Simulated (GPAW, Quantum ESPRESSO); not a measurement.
# KTaO3 (Pm-3m): the O K absorption edge, part 2 of 5

Aim: the O K edge of KTaO3 (Pm-3m) by two routes, a Lanczos recursion (XSpectra) and a sum over empty bands (GPAW), to see which features are robust.

Quantum ESPRESSO 7.5 and GPAW 26.7.0; core-hole supercells, plane-wave PAW LDA.

So far. Step 2 (Ground state of the crystal (Quantum ESPRESSO)): The mesh shows a gap of 2.13 eV, so the hole is first treated in a charged cell, without the excited electron. Step 3 (Spectrum without a core hole, O atom 3 (Quantum …): Main maxima below 24 eV (height): 2.6 eV (1.59), 9.2 eV (2.37), 11.6 eV (1.32), 13.1 eV (1.79) and 20.7 eV (1.20).

**6. The atom with a core hole (Quantum ESPRESSO)**

Level of this step: all-electron atom with a core hole and its PAW potential, LDA, scalar-relativistic (Quantum ESPRESSO).

The final state has one core electron fewer, so a PAW data set is made for an atom with that hole.

File O.lda-n-kjpaw-1sch.ld1.in:

```
&input
   title='O', zed=8., rel=1, iswitch=3, dft='PZ',
   config='1s1 2s2 2p5'
/
&inputp
   file_pseudopw='O.lda-n-kjpaw-1sch.UPF', author='',
   lpaw=.true.,
   pseudotype=3,
   lloc=-1,
   rcloc=1.1,
   which_augfun='PSQ',
   rmatch_augfun_nc=.true.,
   nlcc=.true.,
   new_core_ps=.true.,
   rcore=0.7,
   tm=.true.,
   zval=7,
   lgipaw_reconstruction=.true., use_paw_as_gipaw=.true.
/
4
2S  1  0  2.00  0.00  1.00  1.30  0.0
2S  1  0  0.00  1.00  1.00  1.30  0.0
2P  2  1  5.00  0.00  0.90  1.35  0.0
2P  2  1  0.00  0.05  0.90  1.35  0.0
```

Run with:

```console
$ ld1.x < O.lda-n-kjpaw-1sch.ld1.in > O.lda-n-kjpaw-1sch.ld1.out
```

Output:

```text
     [... banner and references ...]
PAW data will be used for GIPAW calculation
     --------------------------- All-electron run ----------------------------

     O
     scalar relativistic calculation

     atomic number is  8.00
     dft =PZ   lsd =0 sic =0 latt =0  beta=0.20 tr2=1.0E-14
     Exchange-correlation= PZ
                           (   1   1   0   0   0   0   0)
     mesh =1095 r(mesh) =  99.04343 a.u. xmin = -7.00 dx = 0.01250
     1 Ry =  13.60569312 eV, c = 137.03599908

     n l     nl                  e(Ry)          e(Ha)          e(eV)
     1 0     1S 1( 1.00)       -41.9355       -20.9678      -570.5619
     2 0     2S 1( 2.00)        -1.9275        -0.9637       -26.2246
     2 1     2P 1( 5.00)        -0.8665        -0.4332       -11.7888

     final scf error:  4.0E-15 reached in  24 iterations

     Etot =    -110.050736 Ry,     -55.025368 Ha,   -1497.316544 eV

     Ekin =     109.503055 Ry,      54.751527 Ha,    1489.864957 eV
     Encl =    -270.735536 Ry,    -135.367768 Ha,   -3683.544616 eV
     Eh   =      63.959833 Ry,      31.979916 Ha,     870.217855 eV
     Exc  =     -12.778088 Ry,      -6.389044 Ha,    -173.854739 eV

     normalization and overlap integrals

     s(1S/1S) =  1.000000  <r> =   0.1934  <r2> =    0.0503  r(max) =   0.1266
     s(1S/2S) = -0.000240
     s(2S/2S) =  1.000000  <r> =   1.0741  <r2> =    1.4086  r(max) =   0.8151
     s(2P/2P) =  1.000000  <r> =   1.0981  <r2> =    1.6070  r(max) =   0.7104

     ------------------------ End of All-electron run ------------------------

     --------------------- Generating PAW atomic setup --------------------

      Generating local potential from pseudized AE potential:
      Matching radius rcloc =   1.1000

[...]
(   1   1   0   0   0   0   0)
     mesh =1095 r(mesh) =  99.04343 a.u. xmin = -7.00 dx = 0.01250
     1 Ry =  13.60569312 eV, c = 137.03599908

     n l     nl                  e(Ry)          e(Ha)          e(eV)
[...]
final scf error:  4.0E-15 reached in  24 iterations

     Etot =    -110.050736 Ry,     -55.025368 Ha,   -1497.316544 eV

     Ekin =     109.503055 Ry,      54.751527 Ha,    1489.864957 eV
     Encl =    -270.735536 Ry,    -135.367768 Ha,   -3683.544616 eV
     Eh   =      63.959833 Ry,      31.979916 Ha,     870.217855 eV
     Exc  =     -12.778088 Ry,      -6.389044 Ha,    -173.854739 eV

     normalization and overlap integrals

     s(1S/1S) =  1.000000  <r> =   0.1934  <r2> =    0.0503  r(max) =   0.1266
     s(1S/2S) = -0.000240
     s(2S/2S) =  1.000000  <r> =   1.0741  <r2> =    1.4086  r(max) =   0.8151
     s(2P/2P) =  1.000000  <r> =   1.0981  <r2> =    1.6070  r(max) =   0.7104

     ------------------------ End of All-electron run ------------------------

     ---------------------- Testing the pseudopotential ----------------------

     O
     scalar relativistic calculation

     atomic number is  8.00   valence charge is  7.00
     dft = SLA  PZ   NOGX NOGC   lsd =0 sic =0 latt =0  beta=0.20 tr2=1.0E-14
     mesh =1095 r(mesh) =  99.04343 xmin = -7.00 dx = 0.01250

     n l     nl             e AE (Ry)        e PS (Ry)    De AE-PS (Ry)
     1 0     2S   1( 2.00)       -1.92747       -1.92748        0.00000
     2 1     2P   1( 5.00)       -0.86646       -0.86647        0.00001

     eps = 5.9E-18  iter =  4

     Etot =    -110.050736 Ry,     -55.025368 Ha,   -1497.316544 eV
     Etotps =   -50.907907 Ry,     -25.453954 Ha,    -692.637362 eV

     Ekin =      48.297585 Ry,      24.148792 Ha,     657.122117 eV
     Encl =    -128.150435 Ry,     -64.075217 Ha,   -1743.575486 eV
     Ehrt =      41.723026 Ry,      20.861513 Ha,     567.670689 eV
     Ecxc =     -12.778083 Ry,      -6.389042 Ha,    -173.854681 eV
     (Ecc =      -0.066544 Ry,      -0.033272 Ha,      -0.905381 eV)

     ---------------------- End of pseudopotential test ----------------------
```

The job ended after 0.79 s (1 MPI rank of Intel Xeon Platinum 8488C (Sapphire Rapids), shared host; peak memory 0.12 GiB).

Removing the core electron and adding it to the valence shell costs the free atom 530.6 eV.

**7. Supercell with FCH, O atom 3 (Quantum ESPRESSO)**

The holes are 5.6 Å apart. The excited electron is left out and a uniform background balances the charge.

File scf.in:

```
&control
   calculation='scf', prefix='x', pseudo_dir='../pp', outdir='tmp', tprnfor=.true.
/
&system
   ibrav=0, nat=10, ntyp=4, nbnd=44
   ecutwfc=50, ecutrho=360
   occupations='fixed'
   tot_charge=1
/
&electrons
   conv_thr=1.0e-07, electron_maxstep=120
   mixing_beta=0.5
/
ATOMIC_SPECIES
Ta 1.0 Ta.lda-spn-kjpaw.UPF
K 1.0 K.lda-spn-kjpaw.UPF
O0 1.0 O.lda-n-kjpaw-1sch.UPF
O 1.0 O.lda-n-kjpaw.UPF
CELL_PARAMETERS angstrom
  3.98830000 0.00000000 3.98830000
  0.00000000 3.98830000 3.98830000
  -3.98830000 0.00000000 3.98830000
ATOMIC_POSITIONS crystal
Ta   0.00000000 0.00000000 0.00000000
Ta   0.50000000 0.00000000 0.50000000
K    0.25000000 0.50000000 0.75000000
K    0.75000000 0.50000000 0.25000000
O0   0.25000000 0.00000000 0.25000000
O    0.75000000 0.00000000 0.75000000
O    0.75000000 0.50000000 0.75000000
O    0.25000000 0.50000000 0.25000000
O    0.25000000 0.00000000 0.75000000
O    0.75000000 0.00000000 0.25000000
K_POINTS automatic
5 5 5 0 0 0
```

Run with:

```console
$ OMP_NUM_THREADS=1 mpirun --oversubscribe --bind-to none -np 4 pw.x -nk 4 -in scf.in > scf.out
```

Output:

```text
     [... banner and references ...]
[banner, memory and clock lines left out]
using ibrav=0 with symmetry is DISCOURAGED, use correct ibrav instead

     G-vector sticks info

     bravais-lattice index     =            0
     lattice parameter (alat)  =      10.6586  a.u.
     unit-cell volume          =     856.2292 (a.u.)^3
     number of atoms/cell      =           10
     number of atomic types    =            4
     number of electrons       =        80.00
     number of Kohn-Sham states=           44
     kinetic-energy cutoff     =      50.0000  Ry
     charge density cutoff     =     360.0000  Ry
     scf convergence threshold =      1.0E-07
     mixing beta               =       0.5000
     number of iterations used =            8  plain     mixing
     Exchange-correlation= SLA  PZ   NOGX NOGC
                           (   1   1   0   0   0   0   0)

     celldm(1)=  10.658637  celldm(2)=   0.000000  celldm(3)=   0.000000
     celldm(4)=   0.000000  celldm(5)=   0.000000  celldm(6)=   0.000000

     crystal axes: (cart. coord. in units of alat)
               a(1) = (   0.707107   0.000000   0.707107 )
               a(2) = (   0.000000   0.707107   0.707107 )
               a(3) = (  -0.707107   0.000000   0.707107 )

     reciprocal axes: (cart. coord. in units 2 pi/alat)
               b(1) = (  0.707107 -0.707107  0.707107 )
               b(2) = (  0.000000  1.414214 -0.000000 )
               b(3) = ( -0.707107 -0.707107  0.707107 )

     PseudoPot. #1 for Ta:     Pseudo is Projector augmented-wave + core cor, Zval = 13.0

     ../pp/K.lda-spn-kjpaw.UPF
     Pseudo is Projector augmented-wave + core cor, Zval =  9.0
     Shape of augmentation charge: PSQ
[...]
ethr =  3.52E-09,  avg # of iterations =  1.1

     total energy              =   -1894.18565024 Ry
     estimated scf accuracy    <       0.00000140 Ry

     iteration # 16     ecut=    50.00 Ry     beta= 0.50
     Davidson diagonalization with overlap
     ethr =  1.75E-09,  avg # of iterations =  5.5

     End of self-consistent calculation

          k = 0.0000 0.0000 0.0000 (  5029 PWs)   bands (ev):

   -59.4028 -59.4010 -26.1305 -26.0256 -25.8627 -25.8627 -25.7872 -25.7872
   -18.1121 -18.0428 -12.6912  -8.5486  -8.0274  -7.5818  -7.0897  -7.0897
    -2.2985  -2.2985  -2.1182  -1.8953  -1.8953  -1.8380  -0.1081   2.0255
     2.0255   2.9465   3.0484   4.6614   5.0570   5.3383   5.3383   6.4392
     6.4392   7.1877   7.3729   7.6995   7.6995   8.2126   8.2126   8.5596
    10.2812  10.2812  10.4866  14.3142

     [... bands of 17 further k-points ...]

     highest occupied, lowest unoccupied level (ev):     8.5596   10.2812

!    total energy              =   -1894.18565063 Ry
     total all-electron energy =    -65645.829944 Ry
     estimated scf accuracy    <       0.00000006 Ry

     The total energy is the sum of the following terms:
     one-electron contribution =    -145.63373104 Ry
     hartree contribution      =     119.03866037 Ry
     xc contribution           =    -148.50800714 Ry
     ewald contribution        =    -423.12776075 Ry
     one-center paw contrib.   =   -1295.95481208 Ry

     convergence has been achieved in  16 iterations

     Forces acting on atoms (cartesian axes, Ry/au):

     atom    1 type  1   force =     0.00000000   -0.00000000   -0.18699259
     atom    2 type  1   force =    -0.00000000   -0.00000000    0.18699259
     atom    3 type  2   force =    -0.00000000   -0.00000000    0.00000000
[...]
atom    9 type  4   force =     0.00000000    0.00000000   -0.00000000
     atom   10 type  4   force =    -0.00000000   -0.00000000    0.00000000

     Total force =     0.264447     Total SCF correction =     0.000327

     XML data file, charge density, pseudopotentials, collected wavefunctions
```

The job ended after 38 s (4 MPI ranks; peak memory 0.22 GiB).

Energy with the hole: -893157.017 eV, cores included.

**8. Spectrum with FCH, O atom 3 (Quantum ESPRESSO)**

The Lanczos recursion gives the spectrum without computing empty bands; each polarisation needs a run of its own on the full k mesh. xe0 is set between filled and empty states, and states below it are cut. The file of filecore holds the core orbital, taken from the hole-free data set.

File xspectra.in:

```
&input_xspectra
   calculation='xanes_dipole', edge='K'
   prefix='x', outdir='tmp', xiabs=3, xe0=9.4204
   xonly_plot=.false., x_save_file='xanes.sav'
   xniter=3000, xcheck_conv=20, xerror=0.005
   xcoordcrys=.false., xepsilon(1)=1, xepsilon(2)=0, xepsilon(3)=0
/
&plot
   xnepoint=413, xemin=-10, xemax=45, terminator=.true., cut_occ_states=.true.
   xgamma=0.4
/
&pseudos
   filecore='../O.wfc'
/
&cut_occ
   cut_desmooth=0.1, cut_stepl=0.05, cut_stepu=0.05, cut_ierror=1e-5
/
6 6 6 0 0 0
```

xspectra_1.in, as its differences from xspectra.in of step 8:

```diff
@@ -5,3 +5,3 @@
    xniter=3000, xcheck_conv=20, xerror=0.005
-   xcoordcrys=.false., xepsilon(1)=1, xepsilon(2)=0, xepsilon(3)=0
+   xcoordcrys=.false., xepsilon(1)=0, xepsilon(2)=0, xepsilon(3)=1
 /
```

Run with:

```console
$ OMP_NUM_THREADS=1 mpirun --oversubscribe --bind-to none -np 4 xspectra.x -nk 4 -in xspectra.in > xspectra.out
```

Output:

```text
     [... banner and references ...]
Reading input_file

     calculation: xanes_dipole

     xepsilon  [cartesian coordinates]:   1.000000   0.000000   0.000000

     xonly_plot: FALSE
        => complete calculation: Lanczos + spectrum plot

     filecore (core-wavefunction file): ../O.wfc

     main plot parameters:
        cut_occ_states: TRUE
        gamma_mode:  constant
        -> using xgamma [eV]:  0.40
        xemin [eV]: -10.00
        xemax [eV]:  45.00
        xnepoint:  413
        xe0 [eV]:   9.420400 (energy zero read in input file)

     WARNING: variable ef_r is obsolete

                      Reading SCF save directory: x.save

     tmp/x.save/

     Exchange-correlation= PZ
                           (   1   1   0   0   0   0   0)

     G-vector sticks info

                           Getting the Fermi energy

     From SCF save directory:
        ehomo [eV]:    8.5596 (highest occupied level)
        elumo [eV]:   10.2812 (lowest occupied level)
        ef    [eV]:    8.5596

     -> ef (in eV) will be written in x_save_file

                           Energy zero of the spectrum

     -> ef will NOT be used as energy zero of the spectrum
       (because xe0 read in input file)

     G-vector sticks info

     bravais-lattice index     =            0
     lattice parameter (alat)  =      10.6586  a.u.
     unit-cell volume          =     856.2292 (a.u.)^3
     number of atoms/cell      =           10
     number of atomic types    =            4
     number of electrons       =        80.00
     number of Kohn-Sham states=           44
     kinetic-energy cutoff     =      50.0000  Ry
     charge density cutoff     =     360.0000  Ry
     Exchange-correlation= PZ
                           (   1   1   0   0   0   0   0)

     celldm(1)=  10.658637  celldm(2)=   0.000000  celldm(3)=   0.000000
     celldm(4)=   0.000000  celldm(5)=   0.000000  celldm(6)=   0.000000

     crystal axes: (cart. coord. in units of alat)
               a(1) = (   0.707107   0.000000   0.707107 )
               a(2) = (   0.000000   0.707107   0.707107 )
               a(3) = (  -0.707107   0.000000   0.707107 )

     reciprocal axes: (cart. coord. in units 2 pi/alat)
               b(1) = (  0.707107 -0.707107  0.707107 )
               b(2) = (  0.000000  1.414214 -0.000000 )
               b(3) = ( -0.707107 -0.707107  0.707107 )

     PseudoPot. #1 for Ta:     Pseudo is Projector augmented-wave + core cor, Zval = 13.0

     ../pp/K.lda-spn-kjpaw.UPF
     Pseudo is Projector augmented-wave + core cor, Zval =  9.0
     Shape of augmentation charge: PSQ
     Using radial grid of 1165 points,  6 beta functions with:
                l(1) =   0
                l(2) =   0
                l(3) =   1
                l(4) =   1
                l(5) =   2
[...]
Q(r) pseudized with 0 coefficients

     ../pp/O.lda-n-kjpaw-1sch.UPF
     Pseudo is Projector augmented-wave + core cor, Zval =  7.0
     Shape of augmentation charge: PSQ
     Using radial grid of 1095 points,  4 beta functions with:
[...]
Q(r) pseudized with 0 coefficients

     ../pp/O.lda-n-kjpaw.UPF
     Pseudo is Projector augmented-wave + core cor, Zval =  6.0
     Shape of augmentation charge: PSQ
     Using radial grid of 1095 points,  4 beta functions with:
[...]
l(2) =   0
                l(3) =   1
                l(4) =   1
     Q(r) pseudized with 0 coefficients

     atomic species   valence    mass     pseudopotential
     Ta               13.00     1.00000     Ta( 1.00)
     K                 9.00     1.00000     K ( 1.00)
     O0                7.00     1.00000     O ( 1.00)
     O                 6.00     1.00000     O ( 1.00)

     16 Sym. Ops., with inversion, found

   Cartesian axes

     site n.     atom                  positions (alat units)
         1        Ta     tau(   1) = (   0.0000000   0.0000000   0.0000000  )
         2        Ta     tau(   2) = (   0.0000000   0.0000000   0.7071068  )
[...]
8        O      tau(   8) = (   0.0000000   0.3535534   0.7071068  )
         9        O      tau(   9) = (  -0.3535534   0.0000000   0.7071068  )
        10        O      tau(  10) = (   0.3535534   0.0000000   0.7071068  )

     number of k points=   216

     Number of k-points >= 100: set verbosity='high' to print them.

     Dense  grid:    98549 G-vectors     FFT dimensions: (  72,  72,  72)

     Smooth grid:    40821 G-vectors     FFT dimensions: (  48,  48,  48)

     The potential is recalculated from file :
     tmp/x.save/charge-density

     Starting wfcs are   60 atomic wfcs
     Checking if some PAW data can be deallocated...

               Reading core wavefunction file for the absorbing atom

     ../O.wfc successfully read

                              Attributing the PAW radii
                     for the absorbing atom [units: Bohr radius]

        PAW proj 1: r_paw(l= 0)= 1.95  (1.5*r_cut)
        PAW proj 2: r_paw(l= 0)= 1.95  (1.5*r_cut)
        PAW proj 3: r_paw(l= 1)= 2.03  (1.5*r_cut)
        PAW proj 4: r_paw(l= 1)= 2.03  (1.5*r_cut)

        NB: The calculation will not necessary use all these r_paw values.
            - For a edge in the electric-dipole approximation,
              only the r_paw(l=1) values are used.
            - For a K edge in the electric-quadrupole approximation,
              only the r_paw(l=2) values are used.

            - For a L2 or L3 edge in the electric-quadrupole approximation,

              all projectors (s, p and d) are used.

     init_gipaw_1: projectors nearly linearly dependent:
     ntyp =  1, l/n1/n2 =  1 2 1  0.99580363
     init_gipaw_1: projectors nearly linearly dependent:
     ntyp =  1, l/n1/n2 =  2 2 1  0.99539030

                          Starting XANES calculation
                     in the electric dipole approximation

     Method of calculation based on the Lanczos recursion algorithm
        - STEP 1: Construction of a kpoint-dependent Lanczos basis,
          in which the Hamiltonian is tridiagonal (each 'iter'
          corresponds to the calculation of one more Lanczos vector)
        - STEP 2: Calculation of the cross-section as a continued fraction
          averaged over the k-points.

     ... Begin STEP 1 ...

        Radial transition matrix element(s) used in the calculation of the
        initial vector of the Lanczos basis (|tilde{phi}_abs> normalized)
        | For PAW proj. (l=1) #1: radial matrix element =   0.161351071
        | For PAW proj. (l=1) #2: radial matrix element =   0.207521030

NB: the    54 k-point are not all listed below because npool=  4
        |-------------------------------------------------------------
        ! k-point #     1:  ( 0.0000,  0.0000,  0.0000),  0.0093,   1
        |-------------------------------------------------------------
 okvan= T
        |   Norm of the initial Lanczos vector: 0.11102386E+00
        |   Estimated error at iter     20:   1.00549049
        |   Estimated error at iter     40:   0.34832840
        |   Estimated error at iter     60:   0.25785324
        |   Estimated error at iter     80:   0.15466759
        |   Estimated error at iter    100:   0.01094859
[...]
!   => CONVERGED at iter    140 with error=  0.00060749
        |-------------------------------------------------------------
        ! k-point #     2:  (-0.1179, -0.1179,  0.1179),  0.0093,   1
        |-------------------------------------------------------------
 okvan= T
        |   Norm of the initial Lanczos vector: 0.11104508E+00
[...]
!   => CONVERGED at iter    320 with error=  0.00304997
        |-------------------------------------------------------------
     [... 51 further k-points ...]
        ! k-point #    54:  (-0.4714, -0.2357,  0.7071),  0.0093,   1
        |-------------------------------------------------------------
 okvan= T
        |   Norm of the initial Lanczos vector: 0.11106735E+00
[...]
|   Estimated error at iter    340:   0.00890512
        |   Estimated error at iter    360:   0.00755284
        |   Estimated error at iter    380:   0.00798688
        !   => CONVERGED at iter    400 with error=  0.00289043

     Results of STEP 1 successfully written in x_save_file
     x_save_file name:
     ->  xanes.sav
     x_save_file version:  2

     ... End STEP 1 ...

     ... Begin STEP 2 ...

     The spectrum is calculated using the following parameters:
        xe0 [eV]:    9.4204
        the occupied states are elimintate from the spectrum
        xemin [eV]: -10.00
        xemax [eV]:  45.00
        xnepoint:  413
        constant broadening parameter [eV]:    0.400
        Core level energy [eV]:  -543.1
         (from electron binding energy of neutral atoms in X-ray data booklet)

     Cross-section successfully written in xanes.dat

     ... End STEP 2 ...

                                END JOB XSpectra
```

Elapsed: 2.6 min, on 4 MPI ranks; peak memory 0.18 GiB.

The O K spectrum, O atom 3, full core hole (charged cell) (energy from the lowest empty level; intensity scaled to a mean of 1 over the first 20 eV; the points at xe0, where the cut of filled states can leave a spike, are interpolated):

```tsv
E (eV)	intensity
-2.0	0.05
-1.5	0.06
-1.0	0.07
-0.5	0.10
0.0	0.16
0.5	0.29
1.0	0.52
1.5	0.88
2.0	1.36
2.5	1.19
3.0	0.98
3.5	0.79
4.0	0.57
4.5	0.47
5.0	0.64
5.5	0.88
6.0	1.09
6.5	1.46
7.0	1.93
7.5	2.27
8.0	2.45
8.5	2.41
9.0	2.10
9.5	1.53
10.0	1.06
10.5	0.84
11.0	1.02
11.5	1.20
12.0	1.16
12.5	1.30
13.0	1.34
13.5	1.08
14.0	0.98
14.5	0.77
15.0	0.53
15.5	0.40
16.0	0.34
16.5	0.31
17.0	0.33
17.5	0.37
18.0	0.48
18.5	0.64
19.0	0.74
19.5	0.76
20.0	0.91
20.5	1.35
21.0	1.38
21.5	0.95
22.0	0.72
22.5	0.58
23.0	0.48
23.5	0.44
24.0	0.37
24.5	0.30
25.0	0.24
25.5	0.24
26.0	0.28
26.5	0.35
27.0	0.40
27.5	0.57
28.0	0.73
28.5	0.79
29.0	0.78
29.5	0.79
30.0	0.98
30.5	0.94
31.0	0.88
31.5	1.02
32.0	1.09
```

Main maxima below 24 eV (height): 2.1 eV (1.44), 8.0 eV (2.46), 11.4 eV (1.21), 12.8 eV (1.42) and 20.8 eV (1.49). 

The hole costs E(hole) − E(ground) = 523.21 eV, and the lowest empty level of the hole cell lies at 10.28 eV, which puts the zero at 533.49 eV. One term is added: -8.83 eV, since the hole is spin-paired here and a spin-polarised one costs that much less in the free atom (computed apart). The photon energy is then 524.66 eV. The functional and the charged cell's background leave an error in such absolute values: in the free atom LDA prices this hole 4.1 eV below PBE (computed apart), and PBE is itself good to a few eV.

(Continued in part 3 of 5.)

[Banner, clock and machine lines of the logs are left out without a mark of their own.]

[Logs are printed without paths, hosts, clocks, repeated set-up lines and the standing remarks that a program may print on its own settings, such as how far it seeks lower states.]

[Hosts, paths, dates, database ids (printed as entryN), source tags and the programs' standing remarks are cut or masked in the printed files.]

[Lists of maxima count a maximum above −3 eV only where it reaches 4 % of the highest in the window and stands out from its surroundings by 2 % of it (1.5 % where it reaches 55 %); shoulders and weaker maxima are passed over, and of the rest the first, up to two pre-edge ones and the few strongest are named.]
